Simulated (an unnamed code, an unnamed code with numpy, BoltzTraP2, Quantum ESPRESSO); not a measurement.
# Quantum ESPRESSO and the unnamed code on the carriers of NiO2, part 2 of 2

Aim: do two plane-wave programs agree on the gap, masses and deformation potentials of NiO2?

Quantum ESPRESSO 7.5 and the unnamed code; DFT PBEsol, scalar-relativistic, plane waves, PseudoDojo norm-conserving pseudopotentials.

So far, gap (eV): step 4 (effective masses, Quantum ESPRESSO) 0.889; step 10 (effective masses, the unnamed code, PBEsol PseudoDojo norm-conserving) 0.889.

## 11. Transport from the interpolated bands, the unnamed code (continued)

Mean of the diagonal. Seebeck coefficient against p-type doping:

| p-type doping (cm^-3) | 300 K (μV/K) | 600 K (μV/K) | 900 K (μV/K) |
| --- | --- | --- | --- |
| 1.0e17 | 960 | -252 | -258 |
| 1.0e18 | 761 | 627 | -224 |
| 3.0e18 | 666 | 702 | -143 |
| 1.0e19 | 563 | 622 | 131 |
| 3.0e19 | 468 | 529 | 432 |
| 1.0e20 | 364 | 426 | 449 |
| 3.0e20 | 270 | 331 | 367 |
| 1.0e21 | 168 | 228 | 265 |

The hot, lightly doped rows show conduction by both carriers. Its onset is set by the gap, which a semilocal level does not get right.

Settings: bands on 18×18×8 points, 1513 star functions (5 a point), sums on 90×90×48; no shift of the gap.

The thermal density-of-states mass of electrons, 3.9 mₑ, agrees with 3.7 mₑ from the curvature and the valley count.

## 12. Deformation potentials, the unnamed code

This step gave:

- modulus for uniform scaling (Voigt): 90.6 GPa
- conduction volume potential: -1.84 eV, from the deepest semicore band
- valence volume potential: -0.984 eV, from the deepest semicore band
- longitudinal constants: 319.5, 319.5, 5.8 GPa, along x, y and z of the run's Cartesian frame, ions relaxed
- effective acoustic potentials: 2.45, 0.96 eV, electrons and holes, as the scattering model takes them: the volume part, with a shear part where a uniaxial potential or b and d were obtained; below cubic symmetry the r.m.s. over the strain directions that were run, each counted once
- bulk modulus: 5.8 GPa
- volume deformation potential of the gap: -0.856 eV, dE_gap/dlnV

Central differences at +-0.005; hydro per unit volume strain; mean over a degenerate set; potential at the nuclei: smooth potential under a Gaussian of 0.2 Å, mean over atoms; neither reference gives absolute potentials. Deformation, by row:

| strain | band | point | kx (Å⁻¹) | ky (Å⁻¹) | kz (Å⁻¹) | dE/d(strain), from the electrostatic potential at the nuclei (eV) | the same from the deepest semicore band (eV) | lowest branch less the mean (eV) | highest branch less the mean (eV) |
| --- | --- | --- | --- | --- | --- | --- | --- | --- | --- |
| hydro | conduction | (0,0.28,-0.3) | -0.622 | 0.359 | 0.401 | -1.308 | -1.84 | - | - |
| hydro | conduction | Γ-K 0.87 | -1.311 | 0 | 0 | -0.813 | -1.344 | - | - |
| hydro | valence | (0,0.12,-0.48) | -0.272 | 0.157 | 0.634 | -0.453 | -0.984 | - | - |
| xx | conduction | (0,0.28,-0.3) | -0.622 | 0.359 | 0.401 | -3.059 | -3.883 | - | - |
| xx | conduction | (0,0.28,-0.3) | 0 | -0.718 | 0.401 | -1.011 | -1.834 | - | - |
| xx | conduction | Γ-K 0.87 | -1.311 | 0 | 0 | 0.24 | -0.583 | - | - |
| xx | conduction | Γ-K 0.87 | -0.656 | -1.135 | 0 | -2.501 | -3.324 | - | - |
| xx | valence | (0,0.12,-0.48) | -0.272 | 0.157 | 0.634 | -0.347 | -1.17 | - | - |
| xx | valence | (0,0.12,-0.48) | 0 | -0.314 | 0.634 | 0.031 | -0.792 | - | - |
| zz | conduction | (0,0.28,-0.3) | -0.622 | 0.359 | 0.401 | 0.839 | 0.888 | - | - |
| zz | conduction | Γ-K 0.87 | -1.311 | 0 | 0 | 0.746 | 0.795 | - | - |
| zz | valence | (0,0.12,-0.48) | -0.272 | 0.157 | 0.634 | -0.903 | -0.854 | - | - |

One per cent more volume, by uniform scaling, moves the gap of 0.89 eV by -9 meV.

## 13. Zone-centre phonons and dielectric response, the unnamed code

Phonons follow from the second derivative of the energy, found here by linear response.

This step: DFT PBEsol, scalar-relativistic, plane waves, PseudoDojo norm-conserving pseudopotentials (unnamed code).

File input.yaml:

```yaml
crystal:
  lattice:
    - [2.7852409922, 6.0e-10, 0.0]
    - [-1.3926204966, 2.4120894546, 0.0]
    - [0.0, 0.0, 4.777265325]
  atoms:
    - { symbol: Ni, position: [0.0, 0.0, 0.5] }
    - { symbol: O, position: [0.6666666667, 0.3333333333, 0.6948331] }
    - { symbol: O, position: [0.3333333333, 0.6666666667, 0.3051669] }
kpoints:
  mp_grid: { grid: [12, 12, 6] }
hamiltonian:
  xc: pbesol
  pseudopotentials: { kind: nc, accuracy: standard }
scf:
  occupations: { method: fixed }
output:
  eigenvalues: true
basis:
  ecutwfc: 1333.36
phonons:
  method: dfpt
  dielectric: true
  rigid_motions: translations
```

On the command line:

```
dft run input.yaml --threads 4 --pin off --max-ram 9216MiB --backend cpu --events-out ev --progress --plain --runs-dir out
```

Run time: 2.3 min. Hardware: 4 threads of Arm Neoverse V2, shared host; peak memory 2.9 GiB; 9.1 min of CPU time.

Numbers from this step:

| Quantity | Value |
| --- | --- |
| VBM k | 0.1667, -0.08333, -0.5 |
| CBM k | 0.25, 0, 0.3333 |
| point group | -3m |
| gap on the ground-state mesh | 0.9319 eV |

ε∞:

```
14.62  0.00  0.00
 0.00 14.62  0.00
 0.00  0.00  3.50
```

ε₀ (ions relaxed, fixed cell):

```
17.52  0.00  0.00
 0.00 17.52  0.00
 0.00  0.00  3.53
```

Born charge (rows field, columns displacement) (e), principal values of the symmetric part by kind of site:

| atom | atoms with these values | low | middle | high | mean |
| --- | --- | --- | --- | --- | --- |
| Ni1 | 1 | 0.47 | 3.62 | 3.62 | 2.57 |
| O2 | 2 | -1.81 | -1.81 | -0.24 | -1.29 |

In full for O2:

```
-1.81  0.00  0.00
 0.00 -1.81  0.00
 0.00  0.00 -0.24
```

The ions raise the dielectric constant from 10.9 to 12.9, as means over the axes. At Γ itself the modes leave out the LO-TO term; with it the longitudinal polar modes lie above their transverse partners.

## 14. Outcome

* gap: 0.889 (Quantum ESPRESSO), 0.889 (unnamed code) eV
* electron conductivity mass: 0.989 (Quantum ESPRESSO), 0.987 (unnamed code) mₑ
* Seebeck, n-type 1e19 cm⁻³, 300 K: -470 (Quantum ESPRESSO), -470 (unnamed code) µV/K
* Seebeck, p-type 1e19 cm⁻³, 300 K: 563 (Quantum ESPRESSO), 563 (unnamed code) µV/K
* volume deformation potential of the gap: -0.853 (Quantum ESPRESSO), -0.856 (unnamed code) eV
* bulk modulus: 6.2 (Quantum ESPRESSO), 5.8 (unnamed code) GPa
* ε∞: 10.9 (Quantum ESPRESSO), 10.9 (unnamed code)
* static dielectric constant: 12.9 (Quantum ESPRESSO), 12.9 (unnamed code)

**Reading.** The gaps differ by 0 meV. Among the quantities of the table that exceed 0.2 in their units, and the masses, the largest relative difference is in the bulk modulus (6 %), and the median over these 8 is 0.0 %. Both programs use PseudoDojo norm-conserving potentials at the same cutoff, so what differs comes mostly from numerical settings: meshes, grids and thresholds, strain sizes, and the steps for the masses, which are longer in Quantum ESPRESSO away from Γ. Potentials of a single edge depend on each program's reference level, so only differences of edges are ranked here. With so small a gap, the hot and lightly doped rows show conduction by both carriers that a wider gap would put off. The runs shown took, of CPU time, 10 min in the unnamed code, on shared hosts. The structure was relaxed in Quantum ESPRESSO beforehand. The strained runs behind the potentials are not shown. Semilocal functionals usually give gaps that are too small, and light masses that are too light along with them. The run has no spin, although the cell holds d or f elements that can carry moments.

[Launcher and loader lines and one remark on files are left out of these logs.]

[Logs are printed without paths, hosts, clocks, repeated set-up lines and the standing remarks that a program may print on its own settings, such as how far it seeks lower states.]

[Hosts, paths, dates, database ids (printed as entryN), source tags and the programs' standing remarks are cut or masked in the printed files.]
